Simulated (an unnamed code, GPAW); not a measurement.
# HfS2 (model structure): what the settings do to the optical spectrum

How far do the settings move the optical read-outs of HfS2 (model structure)? The structure is a model built here, which may or may not match a known phase. The cell is first relaxed with the unnamed code.

Method: DFT, RPBE, plane-wave PAW (GPAW data sets), scalar-relativistic, RPA, optical limit, in GPAW 26.7.0.

This is a report of a sequence of runs, with most program output left out.

## (1) The structure

The cell holds 3 atoms: 1 Hf and 2 S. Cell: a = 3.551 Å, b = 3.551 Å, c = 29.611 Å, α = 90.0°, β = 90.0°, γ = 120.0°. All Ti replaced by Hf in a single layer of TiS2. Vacuum lies along c. The height across the vacuum is the one that the program set for its solve, not the one typed.

## (2) Relaxation

Spectra hang on bond lengths, so the cell is first brought to its minimum.

This step: DFT, RPBE, plane-wave PAW, default files, scalar-relativistic, relaxation (unnamed code).

File input.yaml:

```yaml
crystal:
  lattice:
    - [3.55073497, 0.0, 0.0]
    - [-1.77536749, 3.07502668, 0.0]
    - [0.0, 0.0, 18.80316428]
  atoms:
    - { symbol: Hf, position: [0.0, 0.0, 0.50009571] }
    - { symbol: S, position: [0.66666667, 0.33333333, 0.57725939] }
    - { symbol: S, position: [0.33333333, 0.66666667, 0.42274061] }
  periodic: [true, true, false]
kpoints:
  mp_grid: { grid: [7, 7, 1] }
scf:
  occupations: { method: fermi_dirac, width: 0.05 }
hamiltonian:
  xc: rpbe
output:
  forces: true
  stress: true
relax:
  f_tol: 0.02
  max_steps: 50
  cell: {}
```

The run is started by

```sh
$ dft run input.yaml --threads 1 --pin off --max-ram 4096MiB --backend cpu --events-out ev --progress --plain --runs-dir out
```

Run time: 28 s. Hardware: 1 thread of Arm Neoverse V1, shared host; peak memory 0.44 GiB.

With the open boundary the program solves in a cell lengthened to 29.6 Å along the normal; volumes below are of that cell.

Relaxation path:

```tsv
step	energy less that of the first step (eV)	largest force component (eV/Å)	volume (Å³)
1	0.0000	0.7263	323.31
2	-0.1309	0.3171	347.15
3	-0.1351	0.1579	353.49
4	-0.1401	0.0126	349.25
5*	-0.1410	0.0121	349.25
```

Relaxation steps marked * repeat the geometry before them on a plane-wave basis chosen anew for their cell, so energy and pressure can jump there.

The run keeps the 6 symmetry operations that it works with, so distortions that break them were not tested.

```tsv
cell as run	before	after	change
a (Å)	3.551	3.690	+3.9 %
b (Å)	3.551	3.690	+3.9 %
```

Final coordinates:

```
Hf S
1.0
     3.69042    0.00000    0.00000
    -1.84521    3.19600    0.00000
     0.00000    0.00000   29.61088
Hf S
1 2
Direct
  0.00000 0.00000 0.31752
  0.66667 0.33333 0.36633
  0.33333 0.66667 0.26872
```

The relaxation ends with a largest force component of 0.012 eV/Å.

## (3) Ground state

First the ground state: is it a metal or has it a gap?

This step: DFT, RPBE, plane-wave PAW (GPAW data sets), scalar-relativistic, ground state (GPAW 26.7.0).

The cell differs from the one that the last finished run ended in (c 29.611 → 18.803 Å).

File gs.py:

```python
from ase import Atoms
from ase.dft.bandgap import bandgap
from gpaw import GPAW, PW, FermiDirac

atoms = Atoms(['Hf', 'S', 'S'],
              cell=[[3.69042440, 0.00000000, 0.00000000],
                    [-1.84521220, 3.19600128, 0.00000000],
                    [0.00000000, 0.00000000, 18.80316428]],
              scaled_positions=[[0.00000000, 1.00000000, 0.49999979],
                                [0.66666667, 0.33333333, 0.57685821],
                                [0.33333333, 0.66666667, 0.42314179]],
              pbc=[True, True, False])
atoms.calc = GPAW(mode=PW(400), xc='RPBE', kpts={'size': (7, 7, 1), 'gamma': True},
                  occupations=FermiDirac(0.05), maxiter=150, txt='gs.txt')
print('energy (eV)', atoms.get_potential_energy())
print('Fermi level (eV)', atoms.calc.get_fermi_level())
print('valence electrons', atoms.calc.get_number_of_electrons())
print('gap (eV)', bandgap(atoms.calc, output=None)[0])
print('direct gap (eV)', bandgap(atoms.calc, direct=True, output=None)[0])
atoms.calc.write('gs.gpw')
```

The run is started by

```sh
$ OMP_NUM_THREADS=1 python gs.py
```

This step gave:

```
energy                 : -19.49 eV
Fermi energy           : -2.186 eV
gap on the k-mesh      : 1.492 eV
direct gap on the mesh : 2.151 eV
electrons              : 24
```

There is a gap, 1.49 eV on this mesh (points off the mesh can give less), so no carriers' term is needed.

## (4) Bands for the response

At the fixed density, many empty bands are solved on the mesh of the response, since the spectrum sums over them.

This step: DFT, RPBE, plane-wave PAW (GPAW data sets), scalar-relativistic, bands at fixed density (GPAW 26.7.0).

File nscf.py:

```python
from ase.dft.bandgap import bandgap
from gpaw import GPAW, FermiDirac

calc = GPAW('gs.gpw').fixed_density(kpts={'size': (18, 18, 1), 'gamma': True}, nbands=55, convergence={'bands': 49},
                                    occupations=FermiDirac(0.001), txt='nscf.txt')
print('gap (eV)', bandgap(calc, output=None)[0])
print('direct gap (eV)', bandgap(calc, direct=True, output=None)[0])
print('top band over the Fermi level (eV)', min(calc.get_eigenvalues(kpt=k)[48] for k in range(len(calc.get_ibz_k_points()))) - calc.get_fermi_level())
calc.write('full.gpw', mode='all')
```

The run is started by

```sh
$ OMP_NUM_THREADS=1 python nscf.py
```

Read-outs, printed or worked out from the files:

| Property | Result |
| --- | --- |
| gap on the k-mesh | 1.462 eV |

## (5) Dielectric function, RPA

Transitions between filled and empty bands, summed over the zone, give the optical response, so mesh, band count and broadening shape it.

The induced potential is part of this response.

This step: DFT, RPBE, plane-wave PAW (GPAW data sets), scalar-relativistic, RPA, optical limit (GPAW 26.7.0).

File df.py:

```python
from gpaw.response.df import DielectricFunction

df = DielectricFunction('full.gpw', frequencies={'type': 'nonlinear', 'domega0': 0.03, 'omega2': 8},
                        ecut=30,
                        eta=0.2,
                        nbands=49,
                        truncation='2D',
                        txt='df.txt')
for direction in ['x', 'z']:
    df.get_polarizability(xc='RPA', direction=direction, filename=f'df_{direction}.csv')
```

The run is started by

```sh
$ OMP_NUM_THREADS=1 python df.py
```

Read-outs, printed or worked out from the files:

- static polarisability along x: 3.361 Å
- strongest absorbance peak: 6.146 eV
- peak absorbance: 12.88 %

Values under the direct gap are tails of Lorentzian lines. Absorbance of the free sheet, E ∥ x against photon energy; read off at these points:

```tsv
photon energy (eV)	absorbance of the free sheet, E ∥ x (%)
0.00	0
0.50	0.0175
1.00	0.0856
1.50	0.294
2.00	1.33
2.50	7.08
2.82	9.78
3.00	7.83
3.50	4.84
4.00	3.48
4.50	4.70
5.00	6.74
5.50	10.6
6.00	12.3
6.12	12.9
6.50	12.0
7.00	12.0
7.50	9.24
8.00	8.95
8.50	8.42
9.00	8.73
9.50	8.36
10.00	7.55
10.50	5.88
11.00	4.84
11.50	4.00
12.00	4.40
12.50	4.94
13.00	5.07
13.34	5.72
13.50	5.62
14.00	5.67
14.50	5.27
15.00	5.35
15.50	5.21
16.00	4.80
16.50	3.94
17.00	3.56
```

## (6) Scissors of 0.5 eV

The gap is opened by hand; the transitions move up and the static response falls.

Edit df.py of step 5 so:

```diff
@@ -7,4 +7,5 @@
                         truncation='2D',
+                        eshift=0.5,
                         txt='df.txt')
-for direction in ['x', 'z']:
+for direction in ['x']:
     df.get_polarizability(xc='RPA', direction=direction, filename=f'df_{direction}.csv')
```

The run is started by

```sh
$ OMP_NUM_THREADS=1 python df.py
```

Read-outs, printed or worked out from the files:

```
static polarisability along x : 3.007 Å
strongest absorbance peak     : 6.646 eV
peak absorbance               : 13.81 %
```

The runs together. Table of absorbance of the free sheet by photon energy; read off at these points:

```tsv
photon energy (eV)	base run (%)	scissors of 0.5 eV (%)
0.00	0	0
0.50	0.0175	0.0108
1.00	0.0856	0.0495
1.50	0.294	0.144
2.00	1.33	0.408
2.50	7.08	1.67
2.82	9.78	5.08
3.00	7.83	8.40
3.30	5.11	11.3
3.50	4.84	9.06
4.00	3.48	5.53
4.50	4.70	3.92
5.00	6.74	5.22
5.50	10.6	7.38
6.00	12.3	11.5
6.12	12.9	11.6
6.50	12.0	13.2
6.66	11.9	13.8
7.00	12.0	12.9
7.50	9.24	12.7
8.00	8.95	9.82
8.50	8.42	9.47
9.00	8.73	8.89
9.50	8.36	9.19
10.00	7.55	8.77
10.50	5.88	7.92
11.00	4.84	6.17
11.50	4.00	5.07
12.00	4.40	4.19
12.50	4.94	4.60
13.00	5.07	5.15
13.34	5.72	5.07
13.50	5.62	5.30
14.00	5.67	5.86
14.50	5.27	5.90
15.00	5.35	5.47
15.50	5.21	5.56
16.00	4.80	5.41
16.50	3.94	4.98
17.00	3.56	4.09
```

The static polarisability goes from 3.36 to 3.01 Å and the strongest peak goes from 6.15 to 6.65 eV.

## (7) Fewer bands

Transitions reach only as high as the empty bands summed, and the bands left out also lower the static response.

Edit df.py of step 6 so:

```diff
@@ -5,5 +5,4 @@
                         eta=0.2,
-                        nbands=49,
+                        nbands=24,
                         truncation='2D',
-                        eshift=0.5,
                         txt='df.txt')
```

The run is started by

```sh
$ OMP_NUM_THREADS=1 python df.py
```

Numbers from this step:

* static polarisability along x: 3.301 Å

The runs together. Absorbance of the free sheet against photon energy; read off at these points:

```tsv
photon energy (eV)	base run (%)	fewer bands (%)
0.00	0	0
0.50	0.0175	0.0174
1.00	0.0856	0.0850
1.50	0.294	0.291
2.00	1.33	1.30
2.50	7.08	6.94
2.82	9.78	9.80
3.00	7.83	7.99
3.50	4.84	4.99
4.00	3.48	3.55
4.50	4.70	4.75
5.00	6.74	6.72
5.50	10.6	10.6
6.00	12.3	-
6.12	12.9	-
6.50	12.0	-
7.00	12.0	-
7.50	9.24	-
8.00	8.95	-
8.50	8.42	-
9.00	8.73	-
9.50	8.36	-
10.00	7.55	-
10.50	5.88	-
11.00	4.84	-
11.50	4.00	-
12.00	4.40	-
12.50	4.94	-
13.00	5.07	-
13.34	5.72	-
13.50	5.62	-
14.00	5.67	-
14.50	5.27	-
15.00	5.35	-
15.50	5.21	-
16.00	4.80	-
16.50	3.94	-
17.00	3.56	-
```

The static polarisability goes from 3.36 to 3.30 Å.

## (8) Broadening, 0.5 eV

Only the lines' width or shape changes, not the transitions.

Edit df.py of step 7 so:

```diff
@@ -4,4 +4,4 @@
                         ecut=30,
-                        eta=0.2,
-                        nbands=24,
+                        eta=0.5,
+                        nbands=49,
                         truncation='2D',
```

The run is started by

```sh
$ OMP_NUM_THREADS=1 python df.py
```

Numbers from this step:

| Property | Result |
| --- | --- |
| static polarisability along x | 3.308 Å |
| strongest absorbance peak | 6.392 eV |
| peak absorbance | 11.06 % |

The runs together. Table of absorbance of the free sheet by photon energy; read off at these points:

```tsv
photon energy (eV)	base run (%)	broadening, 0.5 eV (%)
0.00	0	0
0.50	0.0175	0.0412
1.00	0.0856	0.197
1.50	0.294	0.625
2.00	1.33	1.93
2.50	7.08	4.94
2.82	9.78	6.22
3.00	7.83	6.08
3.50	4.84	4.85
4.00	3.48	4.34
4.50	4.70	5.08
5.00	6.74	6.91
5.50	10.6	9.25
6.00	12.3	10.7
6.12	12.9	10.9
6.39	12.2	11.1
6.50	12.0	11.0
7.00	12.0	10.7
7.50	9.24	9.56
8.00	8.95	8.89
8.50	8.42	8.53
9.00	8.73	8.37
9.50	8.36	8.03
10.00	7.55	7.37
10.50	5.88	6.25
11.00	4.84	5.31
11.50	4.00	4.77
12.00	4.40	4.81
12.50	4.94	5.02
13.00	5.07	5.24
13.34	5.72	5.46
13.50	5.62	5.50
14.00	5.67	5.50
14.50	5.27	5.32
15.00	5.35	5.25
15.50	5.21	5.10
16.00	4.80	4.70
16.50	3.94	4.20
17.00	3.56	3.94
```

The static polarisability goes from 3.36 to 3.31 Å and the strongest peak goes from 6.15 to 6.39 eV.

## (9) Runs side by side

Results by setting:

```tsv
no.	run	static polarisability along x (Å)
1	dielectric function, RPA	3.361
2	scissors of 0.5 eV	3.007
3	fewer bands	3.301
4	broadening, 0.5 eV	3.308
```

## (10) Results

```yaml
static_polarisability_along_x: 3.36 Å
strongest_absorbance_peak: 6.15 eV
peak_absorbance: 12.9 %
```

**Reading.** The static polarisability moves most in “scissors of 0.5 eV” (-11 %), “fewer bands” (-2 %) and “broadening, 0.5 eV” (-2 %). In the base run the highest peak of the absorbance is 12.9 % of normally incident light, at 6.15 eV (E ∥ x, up to 17 eV). Across the runs of step 9 the static polarisability along x runs from 3.01 Å (scissors of 0.5 eV) to 3.36 Å (dielectric function, RPA). Excitons and phonon-assisted transitions are missing; RPBE gaps are as a rule too small, which pulls the onset down and the polarisability up. Spin-orbit coupling is left out although heavy atoms are present. The sum runs over mesh points, so small or evenly spaced maxima can still be ripples of the mesh. The curves end at 17 eV, about where the summed bands run out. GPAW gives the polarisability directly, with the Coulomb interaction cut off across the sheet. In this version of GPAW the matrix elements of the optical limit are incomplete, which can lower ε − 1 by up to a tenth where first-row anions or d states rule, and shift it by more in d metals. Besides steps told in other documents, this task had 1 run with a known fault of program or setting; those not told in a step above aren't shown.

[Machine, clock and banner lines and Python warnings are left out of the logs.]

[Logs are printed without paths, hosts, clocks, repeated set-up lines and the standing remarks that a program may print on its own settings, such as how far it seeks lower states.]

[Hosts, paths, dates, database ids (printed as entryN), source tags and the programs' standing remarks are cut or masked in the printed files.]
